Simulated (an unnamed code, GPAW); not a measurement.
# Accuracy in the optics of PtSe2 (model structure)

Settings are changed, step by step, from a base run on PtSe2 (model structure). The cell was made here by substitution or stacking, whether or not such a phase is known. The cell is first relaxed with the unnamed code.

Calculated with GPAW 26.7.0; DFT, PBE, plane-wave PAW (GPAW data sets), scalar-relativistic, RPA, optical limit.

## 1. The structure

The cell holds 3 atoms: 1 Pt and 2 Se. Cell: a = 3.695 Å, b = 3.695 Å, c = 28.592 Å, α = 90.0°, β = 90.0°, γ = 120.0°. All Te replaced by Se in a single layer of Te2Pt. Vacuum lies along c. The height across the vacuum is the one that the program set for its solve, not the one typed.

## 2. Relaxation

The structure was built or cut out here, so it is relaxed before any spectrum is computed.

This step: DFT, PBE, plane-wave PAW, default files, scalar-relativistic, relaxation (unnamed code).

input.yaml reads:

```yaml
crystal:
  lattice:
    - [3.6946504886, -2.9e-09, 0.0]
    - [-1.8473252418, 3.1996611827, 0.0]
    - [0.0, 0.0, 18.6005]
  atoms:
    - { symbol: Pt, position: [0.3333333333, 0.6666666667, 0.5] }
    - { symbol: Se, position: [0.0, 0.0, 0.56440672] }
    - { symbol: Se, position: [0.6666666667, 0.3333333333, 0.43559328] }
  periodic: [true, true, false]
kpoints:
  mp_grid: { grid: [7, 7, 1] }
scf:
  occupations: { method: fermi_dirac, width: 0.05 }
hamiltonian:
  xc: pbe
output:
  forces: true
  stress: true
  write_density: true
  write_potential: true
  elf: true
  volumetric_format: npy
relax:
  f_tol: 0.02
  max_steps: 50
  cell: {}
```

On the command line:

```bash
dft run input.yaml --threads 1 --pin off --max-ram 4096MiB --backend cpu --events-out ev --progress --plain --runs-dir out
```

Numbers of over 12 decimals in the logs are rounded to 6 here.

The log of the run:

```text
[...]
F+E_penalty+E_count = -23462.36289267 eV   max|allowed force component| = 4.290e-3 eV/Å   (the final SCF, on the basis selected at the relaxed cell)
  cell:  # Å, volume = 347.9148 Å³
    - [3.748426, -2.935488720707047e-9, 0]
    - [-1.874213, 3.246232, 0]
    - [0, 0, 28.59198878144]
  atoms:
    - { symbol: Pt, position: [0.333333, 0.666667, 0.325275] }
    - { symbol: Se, position: [0, 0, 0.371000] }
    - { symbol: Se, position: [0.666667, 0.333333, 0.279549] }
[key lines of the parts left out:]
SCF converged after 8 iterations
Free energy (F): -23462.362893 eV
Fermi energy:    -4.952597 eV
P = ½ c Tr σ = -0.0041 N/m
```

The job ended after 24 s (1 thread of Intel Xeon Platinum 8375C at 2.90GHz (Ice Lake), shared host; peak memory 0.6 GiB).

With the open boundary the program solves in a cell lengthened to 28.6 Å along the normal; volumes below are of that cell.

Step by step:

| step | energy less that of the first step (eV) | largest force component (eV/Å) | volume (Å³) |
| --- | --- | --- | --- |
| 1 | 0.0000 | 1.8225 | 338.00 |
| 2 | -0.1990 | 0.7770 | 343.36 |
| 3 | -0.2589 | 0.0974 | 347.66 |
| 4 | -0.2597 | 0.0045 | 347.91 |
| 5* | -0.2601 | 0.0043 | 347.91 |

Relaxation steps marked * repeat the geometry before them on a plane-wave basis chosen anew for their cell, so energy and pressure can jump there.

The run keeps the 12 symmetry operations that it works with, so distortions that break them were not tested.

| cell as run | before | after | change |
| --- | --- | --- | --- |
| a (Å) | 3.695 | 3.748 | +1.5 % |
| b (Å) | 3.695 | 3.748 | +1.5 % |

The atoms that moved most (Å, along periodic axes as changes of fractional coordinates times the final cell, across vacuum about the mean position):

| atom | dx | dy | dz | length |
| --- | --- | --- | --- | --- |
| Se2 | 0.000 | 0.000 | 0.109 | 0.109 |
| Se3 | 0.000 | 0.000 | -0.109 | 0.109 |

Final coordinates:

```xyz
3
Lattice="3.7484 0.0000 0.0000 -1.8742 3.2462 0.0000 0.0000 0.0000 28.5920" Properties=species:S:1:pos:R:3
Pt    0.0000    2.1642    9.3003
Se    0.0000    0.0000   10.6076
Se    1.8742    1.0821    7.9929
```

The relaxation ends with a largest force component of 0.0043 eV/Å.

## 3. Ground state

The self-consistent density comes first; it also tells whether there is a gap, which decides the occupations and the need for a Drude term.

This step: DFT, PBE, plane-wave PAW (GPAW data sets), scalar-relativistic, ground state (GPAW 26.7.0).

The cell differs from the one that the last finished run ended in (c 28.592 → 18.601 Å).

gs.py reads:

```python
from ase import Atoms
from ase.dft.bandgap import bandgap
from gpaw import GPAW, PW, FermiDirac

atoms = Atoms(['Pt', 'Se', 'Se'],
              cell=[[3.748426024034, -0.000000002893, 0.000000000000],
                    [-1.874213009511, 3.246232162467, 0.000000000000],
                    [0.000000000000, 0.000000000000, 18.600500000000]],
              scaled_positions=[[0.333333333333, 0.666666666667, 0.500000000000],
                                [0.000000000000, 0.000000000000, 0.570287143900],
                                [0.666666666667, 0.333333333333, 0.429712856100]],
              pbc=[True, True, False])
atoms.calc = GPAW(mode=PW(500), xc='PBE', kpts={'size': (7, 7, 1), 'gamma': True},
                  occupations=FermiDirac(0.05), maxiter=150, txt='gs.txt')
print('energy (eV)', atoms.get_potential_energy())
print('Fermi level (eV)', atoms.calc.get_fermi_level())
print('valence electrons', atoms.calc.get_number_of_electrons())
print('gap (eV)', bandgap(atoms.calc, output=None)[0])
print('direct gap (eV)', bandgap(atoms.calc, direct=True, output=None)[0])
atoms.calc.write('gs.gpw')
```

On the command line:

```bash
OMP_NUM_THREADS=1 python gs.py
```

The log of the run:

```text
__  _  _
 | _ |_)|_||  |
 |__||  | ||/\| - 26.7.0

Versions:
  Python: 3.12.14
  ASE:    3.29.0
  Numpy:  2.5.5
  Scipy:  1.18.1
  Libxc:  7.0.0

Input parameters:
  mode=PW(ecut=500.0),
  kpts=MonkhorstPack(size=(7, 7, 1), gamma=True),
  maxiter=150,
  occupations=Occupations(name='fermi-dirac', width=0.05, fixmagmom=False),
  xc=XC(name='PBE')

Diagonalizing LCAO Hamiltonian
Converting LCAO to pw mode

       Set

[...]
|         18 |         3.390 |     0.000 |
|         19 |         3.448 |     0.000 |

Gap: 1.507 eV
Transition (v -> c):
  (s=0, k=0, n=13, [0.00, 0.00, 0.00]) -> (s=0, k=3, n=14, [0.29, 0.00, 0.00])
Direct/indirect transitions are different
Direct gap: 1.678 eV
Transition at: (s=0, k=2, n=13, [0.29, -0.14, 0.00])
vacuum-level: 3.481  # V

--- standard output ---
energy (eV) -14.572586
Fermi level (eV) -1.491135
valence electrons 28.0
gap (eV) 1.506702
direct gap (eV) 1.678356
[key lines of the parts left out:]
Converged in 15 steps
Free energy:     -14.572586
dipole moment: (-7.143591, -11.801400, 0.000141)  # |e|*Ang
```

Read-outs, printed or worked out from the files:

```
energy                 : -14.57 eV
Fermi energy           : -1.491 eV
gap on the k-mesh      : 1.507 eV
direct gap on the mesh : 1.678 eV
electrons              : 28
```

There is a gap, 1.51 eV on this mesh (points off the mesh can give less), so no carriers' term is needed.

## 4. Bands for the response

At the fixed density, many empty bands are solved on the mesh of the response, since the spectrum sums over them.

This step: DFT, PBE, plane-wave PAW (GPAW data sets), scalar-relativistic, bands at fixed density (GPAW 26.7.0).

nscf.py reads:

```python
from ase.dft.bandgap import bandgap
from gpaw import GPAW, FermiDirac

calc = GPAW('gs.gpw').fixed_density(kpts={'size': (18, 18, 1), 'gamma': True}, nbands=58, convergence={'bands': 52},
                                    occupations=FermiDirac(0.001), txt='nscf.txt')
print('gap (eV)', bandgap(calc, output=None)[0])
print('direct gap (eV)', bandgap(calc, direct=True, output=None)[0])
print('top band over the Fermi level (eV)', min(calc.get_eigenvalues(kpt=k)[51] for k in range(len(calc.get_ibz_k_points()))) - calc.get_fermi_level())
calc.write('full.gpw', mode='all')
```

On the command line:

```bash
OMP_NUM_THREADS=1 python nscf.py
```

The log of the run:

```text
Diagonalizing LCAO Hamiltonian
Converting LCAO to pw mode
convergence criteria:
- Maximum integral of absolute [eigenst]ate change: 4e-08 eV^2 / valence electron
maximum number of iterations: 150

SCF iterations
|iter     |      energy | eigst |  dens |
|iter:   1||             | +3.53 |       |
|iter:   2||             | +2.08 |       |
|iter:   3||             | +1.12 |       |
[...]
|iter:  13||             | -6.94 |       |
|iter:  14||             | -7.37 |       |
|iter:  15||             | -7.76c|       |
SCF steps: 15
  __  _  _
 | _ |_)|_||  |
 |__||  | ||/\| - 26.7.0

Versions:
  Python: 3.12.14
  ASE:    3.29.0
  Numpy:  2.5.5
  Scipy:  1.18.1
  Libxc:  7.0.0

Input parameters:
  mode=PW(ecut=500.0),
  convergence={'bands': 52},
  gpts=array([20, 20, 96]),
  kpts=MonkhorstPack(size=(18, 18, 1), gamma=True),
  maxiter=150,
  nbands=58,
  occupations=Occupations(name='fermi-dirac', width=0.001, fixmagmom=False),
  parallel={},
  xc=XC(name='PBE')

--- standard output ---
gap (eV) 1.360487
direct gap (eV) 1.484248
top band over the Fermi level (eV) 17.846085
```

Read-outs, printed or worked out from the files:

```
gap on the k-mesh      : 1.360 eV
direct gap on the mesh : 1.484 eV
```

## 5. Dielectric function, RPA

Local fields let the induced charge screen the field inside the cell, which as a rule lowers ε, most along directions where the density is uneven.

This step: DFT, PBE, plane-wave PAW (GPAW data sets), scalar-relativistic, RPA, optical limit (GPAW 26.7.0).

df.py reads:

```python
from gpaw.response.df import DielectricFunction

df = DielectricFunction('full.gpw', frequencies={'type': 'nonlinear', 'domega0': 0.03, 'omega2': 8},
                        ecut=30,
                        eta=0.15,
                        nbands=52,
                        truncation='2D',
                        txt='df.txt')
for direction in ['x', 'z']:
    df.get_polarizability(xc='RPA', direction=direction, filename=f'df_{direction}.csv')
```

On the command line:

```bash
OMP_NUM_THREADS=1 python df.py
```

The log of the run:

```text
Using integrator: PointIntegrator
NonLinearFrequencyDescriptor(from 0.000 to 73.623 eV, 511 points)
Nonperiodic BCs:  [False False  True]
Using integrator: PointIntegrator
NonLinearFrequencyDescriptor(from 0.000 to 73.623 eV, 511 points)
Nonperiodic BCs:  [False False  True]

Calculating chi0 body with:
    Ground state adapter containing:
    Number of spins: 1
    Number of kpoints: 324
    Number of irreducible kpoints: 37
    Number of completely occupied states: 14
    Number of partially occupied states: 14

    Linear response parametrization:
    q_c: [0.0, 0.0, 0.0]
[...]
Calculating chi0 optical extensions with:
    Ground state adapter containing:
    Number of spins: 1
    Number of kpoints: 324
    Number of irreducible kpoints: 37
    Number of completely occupied states: 14
    Number of partially occupied states: 14

    Linear response parametrization:
    Number of frequency points: 511
    Planewave cutoff: 30.0
    Number of bands: 52
    Number of planewaves: 95
    Broadening (eta): 0.15
Integrating chi0 head and wings.

Symmetries of q_c:
    Direct symmetries (Uq -> q): 6
    Indirect symmetries (TUq -> q): 6
In total 12 allowed symmetries.

37 groups of equivalent kpoints. 88.580247% reduction.

Integral kind: spectral function wings
```

Read-outs, printed or worked out from the files:

```
static polarisability along x : 7.239 Å
strongest absorbance peak     : 6.406 eV
peak absorbance               : 15.58 %
```

Values under the direct gap are tails of Lorentzian lines. Table of absorbance of the free sheet, E ∥ x by photon energy; read off at these points:

| photon energy (eV) | absorbance of the free sheet, E ∥ x (%) |
| --- | --- |
| 0.00 | 0 |
| 0.50 | 0.0765 |
| 1.00 | 0.528 |
| 1.50 | 5.74 |
| 2.00 | 12.0 |
| 2.50 | 9.96 |
| 2.82 | 11.3 |
| 3.00 | 10.0 |
| 3.50 | 9.71 |
| 4.00 | 7.49 |
| 4.50 | 6.16 |
| 5.00 | 6.45 |
| 5.50 | 6.19 |
| 6.00 | 12.2 |
| 6.39 | 15.6 |
| 6.50 | 15.3 |
| 7.00 | 12.3 |
| 7.50 | 7.09 |
| 8.00 | 5.21 |
| 8.50 | 4.17 |
| 9.00 | 4.11 |
| 9.50 | 5.70 |
| 10.00 | 5.94 |
| 10.50 | 6.02 |
| 11.00 | 7.32 |
| 11.50 | 7.54 |
| 12.00 | 7.09 |
| 12.34 | 9.27 |
| 12.50 | 8.69 |
| 13.00 | 6.95 |
| 13.50 | 5.53 |
| 14.00 | 5.44 |
| 14.50 | 4.98 |

The most distinct maxima of the absorbance of the free sheet, E ∥ x lie at 2.02, 2.82, 6.39 and 12.34 eV, the highest at 6.39 eV. 

## 6. Broadening, 0.5 eV

The broadening is typed; it stands in for lifetimes and for the finite mesh, and it sets peak heights.

df.py reads:

```python
from gpaw.response.df import DielectricFunction

df = DielectricFunction('full.gpw', frequencies={'type': 'nonlinear', 'domega0': 0.03, 'omega2': 8},
                        ecut=30,
                        eta=0.5,
                        nbands=52,
                        truncation='2D',
                        txt='df.txt')
for direction in ['x']:
    df.get_polarizability(xc='RPA', direction=direction, filename=f'df_{direction}.csv')
```

On the command line:

```bash
OMP_NUM_THREADS=1 python df.py
```

The log of the run:

```text
Using integrator: PointIntegrator
NonLinearFrequencyDescriptor(from 0.000 to 73.623 eV, 511 points)
Nonperiodic BCs:  [False False  True]
Using integrator: PointIntegrator
NonLinearFrequencyDescriptor(from 0.000 to 73.623 eV, 511 points)
Nonperiodic BCs:  [False False  True]

Calculating chi0 body with:
    Ground state adapter containing:
    Number of spins: 1
    Number of kpoints: 324
    Number of irreducible kpoints: 37
    Number of completely occupied states: 14
    Number of partially occupied states: 14

    Linear response parametrization:
    q_c: [0.0, 0.0, 0.0]
[...]
Calculating chi0 optical extensions with:
    Ground state adapter containing:
    Number of spins: 1
    Number of kpoints: 324
    Number of irreducible kpoints: 37
    Number of completely occupied states: 14
    Number of partially occupied states: 14

    Linear response parametrization:
    Number of frequency points: 511
    Planewave cutoff: 30.0
    Number of bands: 52
    Number of planewaves: 95
    Broadening (eta): 0.5
Integrating chi0 head and wings.

Symmetries of q_c:
    Direct symmetries (Uq -> q): 6
    Indirect symmetries (TUq -> q): 6
In total 12 allowed symmetries.

37 groups of equivalent kpoints. 88.580247% reduction.

Integral kind: spectral function wings
```

This step gave:

| Property | Result |
| --- | --- |
| static polarisability along x | 6.943 Å |
| strongest absorbance peak | 6.449 eV |
| peak absorbance | 11.83 % |

The runs together. Absorbance of the free sheet against photon energy; read off at these points:

| photon energy (eV) | base run (%) | broadening, 0.5 eV (%) |
| --- | --- | --- |
| 0.00 | 0 | 0 |
| 0.50 | 0.0765 | 0.218 |
| 1.00 | 0.528 | 1.24 |
| 1.50 | 5.74 | 4.56 |
| 2.00 | 12.0 | 8.12 |
| 2.50 | 9.96 | 8.84 |
| 2.82 | 11.3 | 9.13 |
| 3.00 | 10.0 | 9.07 |
| 3.50 | 9.71 | 8.67 |
| 4.00 | 7.49 | 7.84 |
| 4.50 | 6.16 | 7.02 |
| 5.00 | 6.45 | 7.02 |
| 5.50 | 6.19 | 7.92 |
| 6.00 | 12.2 | 10.5 |
| 6.39 | 15.6 | 11.8 |
| 6.50 | 15.3 | 11.8 |
| 7.00 | 12.3 | 10.5 |
| 7.50 | 7.09 | 8.06 |
| 8.00 | 5.21 | 6.29 |
| 8.50 | 4.17 | 5.37 |
| 9.00 | 4.11 | 5.21 |
| 9.50 | 5.70 | 5.67 |
| 10.00 | 5.94 | 6.04 |
| 10.50 | 6.02 | 6.38 |
| 11.00 | 7.32 | 6.93 |
| 11.50 | 7.54 | 7.15 |
| 12.00 | 7.09 | 7.29 |
| 12.34 | 9.27 | 7.60 |
| 12.42 | 9.13 | 7.60 |
| 12.50 | 8.69 | 7.56 |
| 13.00 | 6.95 | 6.83 |
| 13.50 | 5.53 | 6.02 |
| 14.00 | 5.44 | 5.61 |
| 14.50 | 4.98 | 5.29 |

The static polarisability goes from 7.24 to 6.94 Å and the strongest peak goes from 6.41 to 6.45 eV.

## 7. Local-field cutoff, 15 eV

Local fields come from the short-wavelength part of the response; the cutoff sets how many plane waves describe it.

df.py reads:

```python
from gpaw.response.df import DielectricFunction

df = DielectricFunction('full.gpw', frequencies={'type': 'nonlinear', 'domega0': 0.03, 'omega2': 8},
                        ecut=15,
                        eta=0.15,
                        nbands=52,
                        truncation='2D',
                        txt='df.txt')
for direction in ['z']:
    df.get_polarizability(xc='RPA', direction=direction, filename=f'df_{direction}.csv')
```

On the command line:

```bash
OMP_NUM_THREADS=1 python df.py
```

The log of the run:

```text
Using integrator: PointIntegrator
NonLinearFrequencyDescriptor(from 0.000 to 73.623 eV, 511 points)
Nonperiodic BCs:  [False False  True]
Using integrator: PointIntegrator
NonLinearFrequencyDescriptor(from 0.000 to 73.623 eV, 511 points)
Nonperiodic BCs:  [False False  True]

Calculating chi0 body with:
    Ground state adapter containing:
    Number of spins: 1
    Number of kpoints: 324
    Number of irreducible kpoints: 37
    Number of completely occupied states: 14
    Number of partially occupied states: 14

    Linear response parametrization:
    q_c: [0.0, 0.0, 0.0]
[...]
Calculating chi0 optical extensions with:
    Ground state adapter containing:
    Number of spins: 1
    Number of kpoints: 324
    Number of irreducible kpoints: 37
    Number of completely occupied states: 14
    Number of partially occupied states: 14

    Linear response parametrization:
    Number of frequency points: 511
    Planewave cutoff: 15.0
    Number of bands: 52
    Number of planewaves: 29
    Broadening (eta): 0.15
Integrating chi0 head and wings.

Symmetries of q_c:
    Direct symmetries (Uq -> q): 6
    Indirect symmetries (TUq -> q): 6
In total 12 allowed symmetries.

37 groups of equivalent kpoints. 88.580247% reduction.

Integral kind: spectral function wings
```

The local-field cutoff is low, so local fields may not be converged.

The Im polarisability per area has structure finer than the step of the table below, so its rows give means over 0.5 eV, whole bins alone (the curve runs from 0 to 15.0 eV). Peaks (eV: height): base run 3.81: 0.0649, 12.59: 0.272, 13.77: 0.268; local-field cutoff, 15 eV 3.76: 0.0663, 8.64: 0.148, 12.50: 0.248, 13.60: 0.244.

The runs together. Im polarisability per area against photon energy; means over each step:

| photon energy (eV) | base run (Å) | local-field cutoff, 15 eV (Å) |
| --- | --- | --- |
| 0.5 | 9.2e-4 | 9.2e-4 |
| 1.0 | 0.00239 | 0.00239 |
| 1.5 | 0.00829 | 0.00831 |
| 2.0 | 0.0316 | 0.0318 |
| 2.5 | 0.0492 | 0.0492 |
| 3.0 | 0.0377 | 0.0383 |
| 3.5 | 0.0494 | 0.0522 |
| 4.0 | 0.0600 | 0.0601 |
| 4.5 | 0.0306 | 0.0293 |
| 5.0 | 0.0341 | 0.0337 |
| 5.5 | 0.0833 | 0.0809 |
| 6.0 | 0.106 | 0.102 |
| 6.5 | 0.106 | 0.100 |
| 7.0 | 0.113 | 0.110 |
| 7.5 | 0.131 | 0.134 |
| 8.0 | 0.121 | 0.122 |
| 8.5 | 0.128 | 0.135 |
| 9.0 | 0.143 | 0.120 |
| 9.5 | 0.132 | 0.0969 |
| 10.0 | 0.136 | 0.113 |
| 10.5 | 0.158 | 0.134 |
| 11.0 | 0.164 | 0.140 |
| 11.5 | 0.161 | 0.146 |
| 12.0 | 0.199 | 0.181 |
| 12.5 | 0.256 | 0.233 |
| 13.0 | 0.224 | 0.199 |
| 13.5 | 0.245 | 0.224 |
| 14.0 | 0.254 | 0.219 |
| 14.5 | 0.247 | 0.203 |

(Part 1 of 2 ends here.)

[Machine, clock and banner lines and Python warnings are left out of the logs.]

[Logs are printed without paths, hosts, clocks, repeated set-up lines and the standing remarks that a program may print on its own settings, such as how far it seeks lower states.]

[Hosts, paths, dates, database ids (printed as entryN), source tags and the programs' standing remarks are cut or masked in the printed files.]
